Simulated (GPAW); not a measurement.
# Near-edge structure at the P K edge of BaP2Ru2 (I4/mmm)

Aim: the near-edge shape at the P K edge of BaP2Ru2 (I4/mmm), and what the core hole does to it.

Program: GPAW 26.7.0. Level of theory: X-ray absorption from dipole matrix elements to empty bands, plane-wave PAW LDA. Results are calculated unless marked as measured.

## (1) Set-up

It takes space group I4/mmm (No. 139, tetragonal). Conventional cell: a = 4.037 Å, b = 4.037 Å, c = 12.309 Å, α = 90.00°, β = 90.00°, γ = 90.00°. Nearest to Ba lie 10 P at 3.46 to 4.21 Å and 8 Ru at 3.68 Å and 4 Ba at 4.04 Å. Ru has 4 P at 2.31 Å and 4 Ru at 2.85 Å and 4 Ba at 3.68 Å nearest. Nearest to P lie 4 Ru at 2.31 Å and 5 Ba at 3.46 to 4.21 Å and 9 P at 3.64 to 4.04 Å. Farther neighbours are not listed.

## (2) Ground state of the crystal

The ground state comes first: it tells whether the system has a gap, which decides how the excited electron is treated.

Contents of scf.py:

```python
import numpy as np
from ase import Atoms
from ase.parallel import parprint, paropen
from gpaw import GPAW, PW, FermiDirac, Mixer, MixerDif, setup_paths
from gpaw.test import gen
setup_paths.insert(0, '.')
gen('P', name='nch1s', xcname='LDA', corehole=(1, 0, 0), write_xml=True)
from gpaw.mpi import world
world.barrier()

atoms = Atoms('BaRu2P2',
    cell=[[-2.01837147, 2.01837147, 6.15464723],
     [2.01837147, -2.01837147, 6.15464723],
     [2.01837147, 2.01837147, -6.15464723]],
    scaled_positions=[[0, 0, 0],
     [0.25, 0.75, 0.5],
     [0.75, 0.25, 0.5],
     [0.34176861, 0.34176861, 0],
     [0.65823139, 0.65823139, 0]],
    pbc=True)
atoms.calc = calc = GPAW(legacy_gpaw=True, mode=PW(430), xc='LDA', setups={3: 'nch1s'},
    kpts={'size': (9, 9, 9), 'gamma': True}, occupations=FermiDirac(0.05),
    charge=0, mixer=Mixer(0.1, 5, 50), maxiter=150,
    convergence={'density': 0.0001}, txt='scf.txt')
energy = atoms.get_potential_energy() + calc.get_reference_energy()
ef = calc.get_fermi_level()
out = dict(energy=energy, fermi=ef, forces=atoms.get_forces().tolist())
parprint(f'all-electron energy {energy:.4f} eV, Fermi level {ef:.4f} eV')
ev = np.array([[calc.get_eigenvalues(k, s) for k in range(len(calc.get_ibz_k_points()))] for s in range(calc.get_number_of_spins())])
out['homo'], out['lumo'], out['counts'] = ev[ev < ef].max(), ev[ev > ef].min(), sorted(set((ev < ef).sum((0, 2)).tolist()))
out['filled'] = (ev[:, 0] < ef).sum(1).tolist()
import json
with paropen('out.json', 'w') as f:
    json.dump(out, f)
```

Launch:

```
$ OMP_NUM_THREADS=1 mpirun -n 4 gpaw python scf.py
```

Numbers of over 12 decimals in the logs are rounded to 6 here.

The program printed:

```text
Input parameters:
  convergence: {density: 0.0001}
  kpts: {gamma: True,
         size: (9, 9, 9)}
  maxiter: 150
  mixer: {backend: pulay,
          beta: 0.1,
          method: separate,
          nmaxold: 5,
          weight: 50}
  mode: {ecut: 430.0,
         name: pw}
  occupations: {fixmagmom: False,
                name: fermi-dirac,
                width: 0.05}
  setups: {3: nch1s}

Initialize ...

[... PAW data sets ...]

Reference energy: -485899.815081  # eV

Spin-paired calculation

[... convergence settings ...]
Symmetries present (total): 8
  [... symmetry matrices ...]

729 k-points: 9 x 9 x 9 Monkhorst-Pack grid
75 k-points in the irreducible part of the Brillouin zone
       k-points in crystal coordinates                weights
   0:     0.00000000    0.00000000    0.00000000          1/729
   1:     0.11111111   -0.11111111    0.00000000          4/729
   2:     0.11111111   -0.11111111    0.11111111          4/729
   3:     0.11111111    0.00000000    0.00000000          8/729
   4:     0.11111111    0.11111111   -0.11111111          2/729
   5:     0.22222222   -0.22222222    0.00000000          4/729
   6:     0.22222222   -0.22222222    0.11111111          8/729
   7:     0.22222222   -0.22222222    0.22222222          4/729
   8:     0.22222222   -0.11111111    0.00000000         16/729
   9:     0.22222222   -0.11111111    0.11111111          8/729
          ...
  74:     0.44444444    0.44444444    0.44444444          8/729

Wave functions: Plane wave expansion
  Cutoff energy: 430.000 eV
  Number of coefficients (min, max): 2009, 2049
  Pulay-stress correction: 0.000000 eV/Ang^3 (de/decut=0.000000)
  Using FFTW library
  Wavefunction extrapolation:
    Improved wavefunction reuse through dual PAW basis

Occupation numbers: Fermi-Dirac:
  width: 0.0500  # eV

Eigensolver
   Davidson(niter=2)

Densities:
  Coarse grid: 35*35*35 grid
  Fine grid: 70*70*70 grid
  Total Charge: 0.000000

Density mixing:
  Method: separate
  Backend: pulay
  Linear mixing parameter: 0.1
  old densities: 5
  Width of damping distribution: 1.1
  Damping of long wavelength oscillations: 50

[... Hamiltonian set-up ...]
Number of atoms: 5
Number of atomic orbitals: 39
Number of bands in calculation: 36
Number of valence electrons: 52
Bands to converge: occupied

... initialized

Initializing position-dependent things.

Density initialized from atomic densities
Creating initial wave functions:
  36 bands from LCAO basis set

       P

       P Ru
            Ru

       Ba

Atomic positions and initial magnetic moments

Positions:
   0 Ba     0.000000    0.000000    0.000000    ( 0.0000,  0.0000,  0.0000)
   1 Ru     2.018371    0.000000    3.077324    ( 0.0000,  0.0000,  0.0000)
   2 Ru     0.000000    2.018371    3.077324    ( 0.0000,  0.0000,  0.0000)
   3 P      0.000000   -0.000000    4.206930    ( 0.0000,  0.0000,  0.0000)
   4 P     -0.000000    0.000000    8.102364    ( 0.0000,  0.0000,  0.0000)

Unit cell:
           periodic     x           y           z      points  spacing
  1. axis:    yes   -2.018371    2.018371    6.154647    35     0.1096
  2. axis:    yes    2.018371   -2.018371    6.154647    35     0.1096
  3. axis:    yes    2.018371    2.018371   -6.154647    35     0.0816

  Lengths:   6.784344   6.784344   6.784344
  Angles:  145.384469 145.384469  49.761947

Effective grid spacing dv^(1/3) = 0.1327

iter:   1   -42.353090
iter:   2   -41.878016   -0.68  -1.28
iter:   3   -41.156169   -1.12  -1.35
iter:   4   -41.222436   -1.57  -1.56
iter:   5   -40.950411   -2.14  -1.53
iter:   6   -40.977554   -1.76  -1.81
iter:   7   -40.913201   -3.01  -2.11
iter:   8   -40.910887   -2.63  -2.38
iter:   9   -40.900123c  -3.57  -2.41
iter:  10   -40.900068c  -4.78  -3.26
iter:  11   -40.900107c  -5.50  -3.39
iter:  12   -40.900058c  -5.64  -3.53
iter:  13   -40.900057c  -7.02  -3.84
iter:  14   -40.900055c  -7.27  -3.91
iter:  15   -40.900059c  -6.40  -4.01c
iter:  16   -40.900056c  -6.80  -4.21c
iter:  17   -40.900056c  -7.50c -4.46c

Converged after 17 iterations.

Dipole moment: (0.000000, -0.000000, 0.000000) |e|*Ang

Energy contributions relative to reference atoms: (reference = -485899.815081)

Kinetic:        +12.474794
Potential:      -14.451520
External:        +0.000000
XC:             -38.171223
Entropy (-ST):   -0.014722
Local:           -0.744746
SIC:             +0.000000
--------------------------
Free energy:    -40.907417
Extrapolated:   -40.900056

Showing only first 2 kpts
 Kpt  Band  Eigenvalues  Occupancy
  0    24      9.26871    1.30087
  0    25      9.26871    1.30087
  0    26      9.72314    0.00042
  0    27     10.56620    0.00000

  1    24      8.87641    1.99958
  1    25      8.90944    1.99919
  1    26      9.89226    0.00001
  1    27     10.64855    0.00000

Fermi level: 9.29975

No gap
No difference between direct/indirect transitions

Forces in eV/Ang:
  0 Ba    0.00000    0.00000   -0.00000
  1 Ru    0.00000    0.00000    0.00000
  2 Ru    0.00000    0.00000    0.00000
  3 P     0.00000    0.00000   -0.09081
  4 P     0.00000    0.00000    0.09081
Scalar-relativistic atomic LDA calculation for P (Phosphorus, Z=15)
Core hole in 1s state (1s occupation: 2.0)
450 radial gridpoints.
|------------------------------------------------|
|------------------------------------------------|
[... the atom generator's iteration count ...]

Energy contributions:
-------------------------
Kinetic:     +341.479749
XC:           -21.839194
Potential:   -660.402537
-------------------------
Total:       -340.761981

state      eigenvalue         ekin         rmax
-----------------------------------------------
1s^2.0 :   -76.281580   106.327718        0.068
2s^2.0 :    -6.362337    15.621703        0.420
2p^6.0 :    -4.575935    14.804944        0.354
3s^2.0 :    -0.515028     2.181743        1.565
3p^3.0 :    -0.205646     1.462587        1.827
-----------------------------------------------
(units: Bohr and Hartree)

Generating PAW setup
Kinetic energy of the core from tauc = 333.550059
Cutoffs:
rc(s)=1.800
rc(p)=1.800
rc(d)=1.800
rc(vbar)=1.620
rc(comp)=1.800
rc(nct)=1.800

Kinetic energy of the core states: 332.728503
Charge: 0.0
Core electrons: 10.0
Valence electrons: 5.0
Pseudo-core charge: 0.181656
Shape function alpha=3.086
Pseudo-electron charge 5.454854
state    eigenvalue         norm
--------------------------------
3s(2) :    -0.515028     1.126397
*s    :     0.484972
3p(3) :    -0.205646     1.006802
*p    :     0.794354
*d    :     0.000000
--------------------------------

Diagonalizing with gridspacing h=0.050

state   all-electron     PAW
-------------------------------
3s:      -0.515028    -0.515337
3p:      -0.205646    -0.205904
*d:                    0.038554
*f:                    0.072541
-------------------------------
all-electron energy -485940.7151 eV, Fermi level 9.2998 eV
```

The job ended after 69 s (4 MPI ranks of Arm Neoverse V2, shared host; peak memory 0.27 GiB).

The mesh shows no gap, so the system is treated as a metal and the core electron is put at the Fermi level (neutral cell).

## (3) Spectrum without a core hole, P atom 4

Without a hole the spectrum is the empty density of states of the right symmetry on the absorber, weighted by matrix elements. It needs only the small cell and serves as the baseline. The data set with a hole of occupation 0 only carries the core orbital.

The absorber has 4 Ru at 2.31 Å (4-fold, site symmetry 4mm).

Contents of xas.py:

```python
import numpy as np
from ase import Atoms
from ase.parallel import parprint, paropen
from gpaw import GPAW, PW, FermiDirac, Mixer, MixerDif, setup_paths
from gpaw.test import gen
setup_paths.insert(0, '.')
gen('P', name='nch1s', xcname='LDA', corehole=(1, 0, 0), write_xml=True)
from gpaw.mpi import world
world.barrier()

atoms = Atoms('BaRu2P2',
    cell=[[-2.01837147, 2.01837147, 6.15464723],
     [2.01837147, -2.01837147, 6.15464723],
     [2.01837147, 2.01837147, -6.15464723]],
    scaled_positions=[[0, 0, 0],
     [0.25, 0.75, 0.5],
     [0.75, 0.25, 0.5],
     [0.34176861, 0.34176861, 0],
     [0.65823139, 0.65823139, 0]],
    pbc=True)
atoms.calc = calc = GPAW(legacy_gpaw=True, mode=PW(430), xc='LDA', setups={3: 'nch1s'},
    kpts={'size': (12, 12, 12), 'gamma': True}, occupations=FermiDirac(0.1),
    charge=0, mixer=Mixer(0.1, 5, 50), maxiter=150,
    convergence={'density': 0.0001}, txt='scf.txt')
energy = atoms.get_potential_energy() + calc.get_reference_energy()
ef = calc.get_fermi_level()
out = dict(energy=energy, fermi=ef, forces=atoms.get_forces().tolist())
parprint(f'all-electron energy {energy:.4f} eV, Fermi level {ef:.4f} eV')
ev = np.array([[calc.get_eigenvalues(k, s) for k in range(len(calc.get_ibz_k_points()))] for s in range(calc.get_number_of_spins())])
out['homo'], out['lumo'], out['counts'] = ev[ev < ef].max(), ev[ev > ef].min(), sorted(set((ev < ef).sum((0, 2)).tolist()))
out['filled'] = (ev[:, 0] < ef).sum(1).tolist()

from ase.units import Ha
from gpaw.xas import dipole_matrix_elements
nb = int(calc.get_number_of_electrons() / 2) + 73
top, nb = nb, nb + 8 + nb // 12
nscf = calc.fixed_density(kpts={'size': (11, 11, 11), 'gamma': True}, nbands=nb,
    convergence={'bands': top, 'eigenstates': 1e-5}, maxiter=60, txt='nscf.txt')
cell = atoms.cell.array
ops = [cell.T @ U.T @ np.linalg.inv(cell.T) for U in nscf.wfs.kd.symmetry.op_scc]
E = np.arange(-25, 34, 0.1)
fwhm = np.interp(E, [4, 25], [0.9, 3.5])
Y, X, zero, highest = 0, 0, 1e9, 1e9
for spin in range(nscf.get_number_of_spins()):
    wfs = nscf.wfs
    A = dipole_matrix_elements(wfs.setups[3])
    eps = np.zeros((wfs.kd.nibzkpts, nb))
    d = np.zeros((3, A.shape[1], wfs.kd.nibzkpts, nb), complex)
    for kpt in wfs.kpt_u:
        if kpt.s == spin and 3 in kpt.P_ani:
            eps[kpt.k] = kpt.eps_n * Ha
            d[:, :, kpt.k] = (kpt.weight * wfs.nspins / 2) ** 0.5 * np.inner(A, kpt.P_ani[3])
    world.sum(eps)
    world.sum(d)
    T = np.einsum('amkn,bmkn->abkn', d, d.conj()).real
    T = sum(np.einsum('ai,ijkn,bj->abkn', R, T, R) for R in ops) / len(ops)
    empty = eps > ef
    zero, highest = min(zero, eps[empty].min()), min(highest, eps[:, top - 1].min())
    lines = [(eps, T, empty)] if spin == 0 else lines + [(eps, T, empty)]
for eps, T, empty in lines:
    f = np.einsum('aakn->akn', T).reshape(3, -1)
    x = eps.ravel() - zero
    w = np.interp(x, E, fwhm) / 2.35482
    g = np.exp(-0.5 * ((E[:, None] - x) / w) ** 2) / (w * (2 * np.pi) ** 0.5)
    Y = Y + (f * empty.ravel()) @ g.T
    X = X + (f * ~empty.ravel()) @ g.T
out.update(E=E.round(2).tolist(), xas=Y.tolist(), xes=X.tolist(), zero=zero, valid=highest - zero, nk=len(eps), nb=nb)
for i in range(0, len(E), 10):
    parprint(f'{E[i]:7.2f}', *(f'{v:10.3e}' for v in Y[:, i]))
import json
with paropen('out.json', 'w') as f:
    json.dump(out, f)
```

Launch:

```
$ OMP_NUM_THREADS=1 mpirun -n 4 gpaw python xas.py
```

The program printed:

```text
Input parameters:
  convergence: {density: 0.0001}
  kpts: {gamma: True,
         size: (12, 12, 12)}
  maxiter: 150
  mixer: {backend: pulay,
          beta: 0.1,
          method: separate,
          nmaxold: 5,
          weight: 50}
  mode: {ecut: 430.0,
         name: pw}
  occupations: {fixmagmom: False,
                name: fermi-dirac,
                width: 0.1}
  setups: {3: nch1s}

Initialize ...

[...]
*p    :     0.794354
*d    :     0.000000
--------------------------------

Diagonalizing with gridspacing h=0.050

state   all-electron     PAW
-------------------------------
3s:      -0.515028    -0.515337
3p:      -0.205646    -0.205904
*d:                    0.038554
*f:                    0.072541
-------------------------------
all-electron energy -485940.7166 eV, Fermi level 9.2879 eV
[...]
32.00  3.526e-06  3.526e-06  3.530e-06
  33.00  3.881e-06  3.881e-06  3.802e-06
[key lines of the parts left out:]
Converged after 17 iterations.
Dipole moment: (0.000000, -0.000000, 0.000000) |e|*Ang
Free energy:    -40.929610
Fermi level: 9.28791
```

It took 5.8 min on 4 MPI ranks; peak memory 0.61 GiB; 23 min of CPU time.

The P K spectrum, P atom 4, no core hole (energy from the lowest empty level; intensity scaled to a mean of 1 over the first 20 eV; polarised curves are means over the symmetry-equivalent atoms):

```
E (eV)  isotropic  ε ⊥ c  ε ∥ c
  -2.0       0.00   0.00   0.00
  -1.5       0.00   0.00   0.00
  -1.0       0.00   0.00   0.00
  -0.5       0.04   0.02   0.07
   0.0       0.21   0.13   0.37
   0.5       0.45   0.30   0.75
   1.0       0.72   0.62   0.93
   1.5       1.25   1.35   1.04
   2.0       1.27   1.29   1.23
   2.5       0.97   0.83   1.27
   3.0       1.07   0.94   1.33
   3.5       1.19   1.13   1.31
   4.0       1.20   1.17   1.25
   4.5       1.60   1.61   1.58
   5.0       1.89   2.07   1.51
   5.5       1.58   1.88   0.97
   6.0       0.99   1.19   0.59
   6.5       0.74   0.77   0.69
   7.0       0.79   0.72   0.93
   7.5       0.90   0.83   1.03
   8.0       1.01   0.97   1.09
   8.5       1.11   1.10   1.13
   9.0       1.17   1.20   1.10
   9.5       1.22   1.30   1.05
  10.0       1.23   1.35   1.00
  10.5       1.14   1.24   0.95
  11.0       0.96   1.00   0.87
  11.5       0.81   0.80   0.85
  12.0       0.77   0.71   0.88
  12.5       0.79   0.72   0.92
  13.0       0.82   0.77   0.93
  13.5       0.85   0.82   0.91
  14.0       0.86   0.86   0.86
  14.5       0.86   0.88   0.82
  15.0       0.85   0.89   0.78
  15.5       0.86   0.90   0.77
  16.0       0.88   0.93   0.80
  16.5       0.93   0.96   0.86
  17.0       0.97   1.00   0.91
  17.5       1.00   1.03   0.92
  18.0       0.99   1.03   0.91
  18.5       0.95   0.99   0.88
  19.0       0.90   0.93   0.84
  19.5       0.84   0.85   0.82
  20.0       0.79   0.78   0.80
  20.5       0.75   0.73   0.79
  21.0       0.72   0.70   0.78
  21.5       0.71   0.68   0.76
  22.0       0.70   0.67   0.75
  22.5       0.69   0.66   0.74
  23.0       0.68   0.65   0.73
  23.5       0.66   0.63   0.73
  24.0       0.65   0.61   0.73
  24.5       0.64   0.59   0.74
  25.0       0.64   0.59   0.74
  25.5       0.64   0.59   0.73
  26.0       0.64   0.60   0.72
  26.5       0.65   0.62   0.70
  27.0       0.65   0.64   0.67
  27.5       0.66   0.67   0.64
  28.0       0.67   0.69   0.62
  28.5       0.68   0.72   0.60
  29.0       0.69   0.73   0.59
  29.5       0.70   0.74   0.60
  30.0       0.71   0.75   0.62
  30.5       0.72   0.74   0.66
  31.0       0.73   0.74   0.69
  31.5       0.74   0.75   0.73
  32.0       0.77   0.77   0.77
```

Main maxima below 24 eV (height): 1.8 eV (1.36), 3.4 eV (1.19), 5.0 eV (1.89), 9.9 eV (1.24) and 17.6 eV (1.00). A K edge sees empty p states on the absorber.

The same matrix elements for filled bands give the P K emission of P atom 4 (ground-state approximation; energy from the lowest empty level, largest value 1):

```
E (eV)  emission
-24.00      0.00
-23.25      0.00
-22.50      0.00
-21.75      0.00
-21.00      0.00
-20.25      0.00
-19.50      0.00
-18.75      0.00
-18.00      0.00
-17.25      0.00
-16.50      0.00
-15.75      0.00
-15.00      0.00
-14.25      0.00
-13.50      0.00
-12.75      0.00
-12.00      0.00
-11.25      0.01
-10.50      0.01
 -9.75      0.00
 -9.00      0.00
 -8.25      0.00
 -7.50      0.00
 -6.75      0.02
 -6.00      0.28
 -5.25      0.58
 -4.50      0.95
 -3.75      0.85
 -3.00      0.37
 -2.25      0.08
 -1.50      0.15
 -0.75      0.18
  0.00      0.07
  0.75      0.00
  1.50      0.00
  2.25      0.00
  3.00      0.00
```

Emission maxima: -4.2 eV (1.00) and -1.0 eV (0.20).

## (4) Reference energy of the supercell

The photon energy needs a difference of total energies, so the cell and mesh of the coming hole run are first run without a hole.

Edit scf.py of step 2 so:

```diff
@@ -10,14 +10,29 @@
 
-atoms = Atoms('BaRu2P2',
-    cell=[[-2.01837147, 2.01837147, 6.15464723],
-     [2.01837147, -2.01837147, 6.15464723],
-     [2.01837147, 2.01837147, -6.15464723]],
+atoms = Atoms('Ba4Ru8P8',
+    cell=[[2.01837147, -2.01837147, -6.15464723],
+     [0, -8.07348589, 0],
+     [-8.07348589, 0, 0]],
     scaled_positions=[[0, 0, 0],
-     [0.25, 0.75, 0.5],
-     [0.75, 0.25, 0.5],
-     [0.34176861, 0.34176861, 0],
-     [0.65823139, 0.65823139, 0]],
+     [0, 0.5, 0],
+     [0, 0, 0.5],
+     [0, 0.5, 0.5],
+     [0.5, 0.125, 0.625],
+     [0.5, 0.625, 0.625],
+     [0.5, 0.125, 0.125],
+     [0.5, 0.625, 0.125],
+     [0.5, 0.875, 0.875],
+     [0.5, 0.375, 0.875],
+     [0.5, 0.875, 0.375],
+     [0.5, 0.375, 0.375],
+     [0.31646278, 0.1708843, 0.8291157],
+     [0.31646278, 0.6708843, 0.8291157],
+     [0.31646278, 0.1708843, 0.32911569],
+     [0.31646278, 0.6708843, 0.32911569],
+     [0.68353722, 0.32911569, 0.6708843],
+     [0.68353722, 0.8291157, 0.6708843],
+     [0.68353722, 0.32911569, 0.1708843],
+     [0.68353722, 0.8291157, 0.1708843]],
     pbc=True)
-atoms.calc = calc = GPAW(legacy_gpaw=True, mode=PW(430), xc='LDA', setups={3: 'nch1s'},
-    kpts={'size': (9, 9, 9), 'gamma': True}, occupations=FermiDirac(0.05),
+atoms.calc = calc = GPAW(legacy_gpaw=True, mode=PW(430), xc='LDA', setups={12: 'nch1s'},
+    kpts={'size': (4, 3, 3), 'gamma': True}, occupations=FermiDirac(0.1),
     charge=0, mixer=Mixer(0.1, 5, 50), maxiter=150,
```

Launch:

```
$ OMP_NUM_THREADS=1 mpirun -n 4 gpaw python scf.py
```

The program printed:

```text
Input parameters:
  convergence: {density: 0.0001}
  kpts: {gamma: True,
         size: (4, 3, 3)}
  maxiter: 150
  mixer: {backend: pulay,
          beta: 0.1,
          method: separate,
          nmaxold: 5,
          weight: 50}
  mode: {ecut: 430.0,
         name: pw}
  occupations: {fixmagmom: False,
                name: fermi-dirac,
                width: 0.1}
  setups: {12: nch1s}

Initialize ...

[...]
3s(2) :    -0.515028     1.126397
*s    :     0.484972
3p(3) :    -0.205646     1.006802
*p    :     0.794354
*d    :     0.000000
--------------------------------

Diagonalizing with gridspacing h=0.050

state   all-electron     PAW
-------------------------------
3s:      -0.515028    -0.515337
3p:      -0.205646    -0.205904
*d:                    0.038554
*f:                    0.072541
-------------------------------
all-electron energy -1943762.8252 eV, Fermi level 9.3036 eV
[key lines of the parts left out:]
Converged after 18 iterations.
Dipole moment: (0.000001, 0.000001, 0.000000) |e|*Ang
Free energy:   -163.689339
Fermi level: 9.30364
```

Wall time 2.5 min (4 MPI ranks); peak memory 0.47 GiB.

Reference energy: -1943762.825 eV with the cores included.

[end of part 1 of 3]

[Banner, clock and machine lines of the logs are left out without a mark of their own.]

[Logs are printed without paths, hosts, clocks, repeated set-up lines and the standing remarks that a program may print on its own settings, such as how far it seeks lower states.]

[Hosts, paths, dates, database ids (printed as entryN), source tags and the programs' standing remarks are cut or masked in the printed files.]

[Lists of maxima count a maximum above −3 eV only where it reaches 4 % of the highest in the window and stands out from its surroundings by 2 % of it (1.5 % where it reaches 55 %); shoulders and weaker maxima are passed over, and of the rest the first, up to two pre-edge ones and the few strongest are named.]
